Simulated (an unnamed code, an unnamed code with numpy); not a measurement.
# CsH: band edges against volume, part 3 of 3

How does the volume move the gap of CsH?

unnamed code; DFT PBEsol, scalar-relativistic, plane waves, PAW.

So far, gap on the ground-state mesh (eV): step 2 (the cell as tabulated) 2.15; step 5 (smearing width 0.01 eV, V/V0 1.06) 2.21; step 8 (smearing width 0.01 eV, V/V0 1.03) 2.18; step 11 (smearing width 0.01 eV, V/V0 0.97) 2.11; step 14 (smearing width 0.01 eV, V/V0 0.94) 2.06.

The database entry behind the starting cell differs from later determinations by our own check (0.1 to 0.3 % short, probably kX units), so it need not match the best structure at ambient conditions.

### Step 15. Another volume, V/V0 0.9

The next volume of the series.

The cell differs from the one that the last finished run ended in (a 4.416 → 4.353 Å, b 4.416 → 4.353 Å, c 4.416 → 4.353 Å).

File input.yaml:

```yaml
crystal:
  lattice:
    - [0.0, 3.0779801581, 3.0779801581]
    - [3.0779801581, 0.0, 3.0779801581]
    - [3.0779801581, 3.0779801581, 0.0]
  atoms:
    - { symbol: Cs, position: [0.0, 0.0, 0.0] }
    - { symbol: H, position: [0.5, 0.5, 0.5] }
kpoints:
  mp_grid: { grid: [8, 8, 8] }
hamiltonian:
  xc: pbesol
scf:
  occupations: { method: gaussian, width: 0.02 }
output:
  forces: true
  stress: true
  eigenvalues: true
```

Run with:

```sh
$ dft run input.yaml --threads 4 --pin off --max-ram 8192MiB --backend cpu --events-out ev --progress --plain --runs-dir out
```

Numbers of over 12 decimals in the logs are rounded to 6 here.

The program printed:

```text
[...]
Crystal: 2 atoms, lattice volume = 58.321 Å³
Basis set: ecut = 420 eV, 1139 PW (Γ), exchange–correlation on 60×60×60 points (8 copies of the dense FFT grid, shifted against one another)
Bands: 9, of which v1, the nominal top of the filled ones, is band 5 counted from 1 (4 counted from 0)
Symmetry: 48 space group operations
[...]
k-points: 29 of 512
[...]
Free energy (F): -5601.795299 eV
[...]
Internal energy: -5601.795299 eV  (E = F + TS)
E sigma→0 (E₀):  -5601.795299 eV
Fermi energy:    5.112213 eV
[...]
--- Stress (GPa, compression-positive) ---
        0.522628       0.000000      -0.000000
        0.000000       0.522628      -0.000000
        0.000000       0.000000       0.522628
  P = ⅓ Tr σ = 0.5226 GPa (5.226 kbar)
--- Band table (eV; the first three rows and the last of 29) ---
[...]
[key lines of the parts left out:]
SCF converged after 6 iterations
```

The job ended after 0.42 s (4 threads of Arm Neoverse V2, shared host; peak memory 0.31 GiB; 1.1 s of CPU time).

The run ends at a pressure of 0.52 GPa.

### Step 16. Band mesh and path, band mesh 14×14×14, V/V0 0.9

input.yaml, the sections that differ from step 15:

```yaml
kpoints:
  mp_grid: { grid: [8, 8, 8] }
  band_path:
    path:
      - [[0.0, 0.0, 0.0], [0.5, 0.0, 0.5], [0.625, 0.25, 0.625]]
      - [[0.375, 0.375, 0.75], [0.0, 0.0, 0.0], [0.5, 0.5, 0.5], [0.5, 0.25, 0.75], [0.5, 0.0, 0.5]]
    npoints: 8
scf:
  occupations: { method: gaussian, width: 0.01 }
  n_extra_bands: 8
output:
  eigenvalues: true
  boltztrap: { nscf_kmesh: [14, 14, 14] }
checkpoint:
  read: start.run
  write: ck
  compress: false
  write_wavefunctions: false
  write_every: 100000
# crystal, hamiltonian: as in step 15
```

The program printed:

```text
[...]
Crystal: 2 atoms, lattice volume = 58.321 Å³
Basis set: ecut = 420 eV, 1139 PW (Γ)
Bands: 13, of which v1, the nominal top of the filled ones, is band 5 counted from 1 (4 counted from 0)
Symmetry: 48 space group operations
[...]
k-points: 29 of 512
[...]
--- Band table (eV; the first three rows and the last of 29) ---
  k-point 0: bands = [... 1 lower, -3.7072, -3.7072, -3.7072, 2.1045, 9.2240, 9.2240, 9.2240, 10.2999, ... 4 higher]
  k-point 1: bands = [... 1 lower, -3.9062, -3.7259, -3.7259, 2.3953, 8.6861, 9.3458, 9.3458, 9.9890, ... 4 higher]
  k-point 2: bands = [... 1 lower, -4.3327, -3.7703, -3.7703, 3.0672, 7.5594, 9.2517, 9.2517, 10.0641, ... 4 higher]
  k-point 28: bands = [... 1 lower, -4.3894, -4.3894, -4.1445, 3.1679, 8.2156, 8.2156, 9.2511, 12.8693, ... 4 higher]
[key lines of the parts left out:]
SCF converged after 3 iterations
Free energy (F): -5601.795300 eV
Fermi energy:    5.112204 eV
```

It took 0.99 s on 4 threads; peak memory 0.29 GiB; 3.1 s of CPU time.

### Step 17. Effective masses, V/V0 0.9

input.yaml, the sections that differ from step 16:

```yaml
kpoints:
  mp_grid: { grid: [8, 8, 8] }
output:
  eigenvalues: true
  eigenstates:
    kpoints:
      - [0.0, 0.0, -0.5]
      - [0.0, 0.003919006, -0.496080994]
      - [0.003919006, 0.0, -0.496080994]
      - [0.003919006, 0.003919006, -0.5]
      - [0.002771156, 0.002771156, -0.494457688]
      - [-0.002771156, 0.002771156, -0.5]
      - [0.002771156, 0.005542312, -0.497228844]
      - [-0.002771156, 0.0, -0.497228844]
      [... 151 more points cut here ...]
# crystal, hamiltonian, scf, checkpoint: as in step 16
```

The program printed:

```text
[...]
Crystal: 2 atoms, lattice volume = 58.321 Å³
Basis set: ecut = 420 eV, 1139 PW (Γ)
Bands: 13, of which v1, the nominal top of the filled ones, is band 5 counted from 1 (4 counted from 0)
Symmetry: 48 space group operations
[...]
k-points: 29 of 512
[...]
--- Band table (eV; the first three rows and the last of 29) ---
  k-point 0: bands = [... 1 lower, -3.7072, -3.7072, -3.7072, 2.1045, 9.2240, 9.2240, 9.2240, 10.2999, ... 4 higher]
  k-point 1: bands = [... 1 lower, -3.9062, -3.7259, -3.7259, 2.3953, 8.6861, 9.3458, 9.3458, 9.9890, ... 4 higher]
  k-point 2: bands = [... 1 lower, -4.3327, -3.7703, -3.7703, 3.0672, 7.5594, 9.2517, 9.2517, 10.0641, ... 4 higher]
  k-point 28: bands = [... 1 lower, -4.3894, -4.3894, -4.1445, 3.1679, 8.2156, 8.2156, 9.2511, 12.8693, ... 4 higher]
[key lines of the parts left out:]
SCF converged after 3 iterations
Free energy (F): -5601.795300 eV
Fermi energy:    5.112204 eV
```

Wall time 1 s (4 threads); peak memory 0.31 GiB; 3.5 s of CPU time.

At V/V0 = 0.9 the gap is 1.99 eV, from L to L, against 2.06 eV (L to L) at 0.94.

### Step 18. Another volume, V/V0 0.85

The next volume of the series.

The cell differs from the one that the last finished run ended in (a 4.353 → 4.271 Å, b 4.353 → 4.271 Å, c 4.353 → 4.271 Å).

File input.yaml:

```yaml
crystal:
  lattice:
    - [0.0, 3.0198911401, 3.0198911401]
    - [3.0198911401, 0.0, 3.0198911401]
    - [3.0198911401, 3.0198911401, 0.0]
  atoms:
    - { symbol: Cs, position: [0.0, 0.0, 0.0] }
    - { symbol: H, position: [0.5, 0.5, 0.5] }
kpoints:
  mp_grid: { grid: [8, 8, 8] }
hamiltonian:
  xc: pbesol
scf:
  occupations: { method: gaussian, width: 0.02 }
output:
  forces: true
  stress: true
  eigenvalues: true
```

The program printed:

```text
[...]
Crystal: 2 atoms, lattice volume = 55.081 Å³
Basis set: ecut = 420 eV, 1067 PW (Γ), exchange–correlation on 60×60×60 points (8 copies of the dense FFT grid, shifted against one another)
Bands: 9, of which v1, the nominal top of the filled ones, is band 5 counted from 1 (4 counted from 0)
Symmetry: 48 space group operations
[...]
k-points: 29 of 512
[...]
Free energy (F): -5601.777411 eV
[...]
Internal energy: -5601.777411 eV  (E = F + TS)
E sigma→0 (E₀):  -5601.777411 eV
Fermi energy:    5.591784 eV
[...]
--- Stress (GPa, compression-positive) ---
        1.278620      -0.000000       0.000000
       -0.000000       1.278620      -0.000000
        0.000000       0.000000       1.278620
  P = ⅓ Tr σ = 1.2786 GPa (12.786 kbar)
--- Band table (eV; the first three rows and the last of 29) ---
[...]
[key lines of the parts left out:]
SCF converged after 6 iterations
```

Run time: 0.42 s. Hardware: 4 threads; peak memory 0.3 GiB; 1 s of CPU time.

The run ends at a pressure of 1.28 GPa.

### Step 19. Bands over the whole zone, band mesh 14×14×14, V/V0 0.85

input.yaml, the sections that differ from step 18:

```yaml
kpoints:
  mp_grid: { grid: [8, 8, 8] }
  band_path:
    path:
      - [[0.0, 0.0, 0.0], [0.5, 0.0, 0.5], [0.625, 0.25, 0.625]]
      - [[0.375, 0.375, 0.75], [0.0, 0.0, 0.0], [0.5, 0.5, 0.5], [0.5, 0.25, 0.75], [0.5, 0.0, 0.5]]
    npoints: 8
scf:
  occupations: { method: gaussian, width: 0.01 }
  n_extra_bands: 8
output:
  eigenvalues: true
  boltztrap: { nscf_kmesh: [14, 14, 14] }
checkpoint:
  read: start.run
  write: ck
  compress: false
  write_wavefunctions: false
  write_every: 100000
# crystal, hamiltonian: as in step 18
```

The program printed:

```text
[...]
Crystal: 2 atoms, lattice volume = 55.081 Å³
Basis set: ecut = 420 eV, 1067 PW (Γ)
Bands: 13, of which v1, the nominal top of the filled ones, is band 5 counted from 1 (4 counted from 0)
Symmetry: 48 space group operations
[...]
k-points: 29 of 512
[...]
--- Band table (eV; the first three rows and the last of 29) ---
  k-point 0: bands = [... 1 lower, -3.1574, -3.1574, -3.1574, 2.5019, 9.7194, 9.7194, 9.7194, 11.0321, ... 4 higher]
  k-point 1: bands = [... 1 lower, -3.3943, -3.1791, -3.1791, 2.8231, 9.1697, 9.8493, 9.8493, 10.6549, ... 4 higher]
  k-point 2: bands = [... 1 lower, -3.8937, -3.2306, -3.2306, 3.5460, 8.0314, 9.7519, 9.7519, 10.6805, ... 4 higher]
  k-point 28: bands = [... 1 lower, -3.9534, -3.9534, -3.6738, 3.5700, 8.7441, 8.7441, 9.7979, 13.6473, ... 4 higher]
[key lines of the parts left out:]
SCF converged after 3 iterations
Free energy (F): -5601.777411 eV
Fermi energy:    5.591774 eV
```

It took 0.98 s on 4 threads; peak memory 0.29 GiB; 3.1 s of CPU time.

### Step 20. Curvature at the band edges, V/V0 0.85

input.yaml, the sections that differ from step 19:

```yaml
kpoints:
  mp_grid: { grid: [8, 8, 8] }
output:
  eigenvalues: true
  eigenstates:
    kpoints:
      - [0.0, 0.0, -0.5]
      - [0.0, 0.003845045, -0.496154955]
      - [0.003845045, 0.0, -0.496154955]
      - [0.003845045, 0.003845045, -0.5]
      - [0.002718857, 0.002718857, -0.494562285]
      - [-0.002718857, 0.002718857, -0.5]
      - [0.002718857, 0.005437715, -0.497281143]
      - [-0.002718857, 0.0, -0.497281143]
      [... 151 more points cut here ...]
# crystal, hamiltonian, scf, checkpoint: as in step 19
```

The program printed:

```text
[...]
Crystal: 2 atoms, lattice volume = 55.081 Å³
Basis set: ecut = 420 eV, 1067 PW (Γ)
Bands: 13, of which v1, the nominal top of the filled ones, is band 5 counted from 1 (4 counted from 0)
Symmetry: 48 space group operations
[...]
k-points: 29 of 512
[...]
--- Band table (eV; the first three rows and the last of 29) ---
  k-point 0: bands = [... 1 lower, -3.1574, -3.1574, -3.1574, 2.5019, 9.7194, 9.7194, 9.7194, 11.0321, ... 4 higher]
  k-point 1: bands = [... 1 lower, -3.3943, -3.1791, -3.1791, 2.8231, 9.1697, 9.8493, 9.8493, 10.6549, ... 4 higher]
  k-point 2: bands = [... 1 lower, -3.8937, -3.2306, -3.2306, 3.5460, 8.0314, 9.7519, 9.7519, 10.6805, ... 4 higher]
  k-point 28: bands = [... 1 lower, -3.9534, -3.9534, -3.6738, 3.5700, 8.7441, 8.7441, 9.7979, 13.6473, ... 4 higher]
[key lines of the parts left out:]
SCF converged after 3 iterations
Free energy (F): -5601.777411 eV
Fermi energy:    5.591774 eV
```

Wall time 1 s (4 threads); peak memory 0.31 GiB.

At V/V0 = 0.85 the gap is 1.89 eV, from L to L, against 1.99 eV (L to L) at 0.9.

### Step 21. The series

This step: DFT PBEsol, scalar-relativistic, plane waves, PAW (unnamed code with numpy post-processing).

Series, by row:

| V/V0 | pressure (GPa) | gap (eV) | VBM | CBM | electron conductivity mass (m_e) | hole conductivity mass (m_e) |
| --- | --- | --- | --- | --- | --- | --- |
| 1.06 | -0.94 | 2.214 | L | L | 0.461 | 0.735 |
| 1.03 | -0.75 | 2.183 | L | L | 0.455 | 0.706 |
| 0.97 | -0.26 | 2.106 | L | L | 0.443 | 0.649 |
| 0.94 | 0.04 | 2.059 | L | L | 0.437 | 0.622 |
| 0.9 | 0.52 | 1.99 | L | L | 0.427 | 0.58 |
| 0.85 | 1.28 | 1.886 | L | L | 0.415 | 0.534 |

Table of gap by pressure:

| pressure (GPa) | gap (eV) |
| --- | --- |
| -0.940 | 2.21 |
| -0.750 | 2.18 |
| -0.260 | 2.11 |
| 0.040 | 2.06 |
| 0.520 | 1.99 |
| 1.280 | 1.89 |

### Step 22. Summary of results

```yaml
v_v0_first_and_last: 1.06 and 0.85
pressure_gpa_first_and_last: -0.94 and 1.28
gap_ev_first_and_last: 2.214 and 1.886
electron_conductivity_mass_m_e_first_and_last: 0.461 and 0.415
hole_conductivity_mass_m_e_first_and_last: 0.735 and 0.534
```

What this shows: A parabola through the 4 points from -0.8 to 0.5 GPa with the conduction minimum at L gives a gap of 2.07 eV and a slope of -150 meV/GPa at zero pressure. The gap narrows with pressure over the whole range. A real crystal may change phase within this range. Semilocal functionals usually give gaps that are too small, and light masses that are too light along with them. Spin–orbit coupling is left out, which can shift and split bands of the heavier elements.

[Launcher and loader lines and one remark on files are left out of these logs.]

[Logs are printed without paths, hosts, clocks, repeated set-up lines and the standing remarks that a program may print on its own settings, such as how far it seeks lower states.]

[Hosts, paths, dates, database ids (printed as entryN), source tags and the programs' standing remarks are cut or masked in the printed files.]
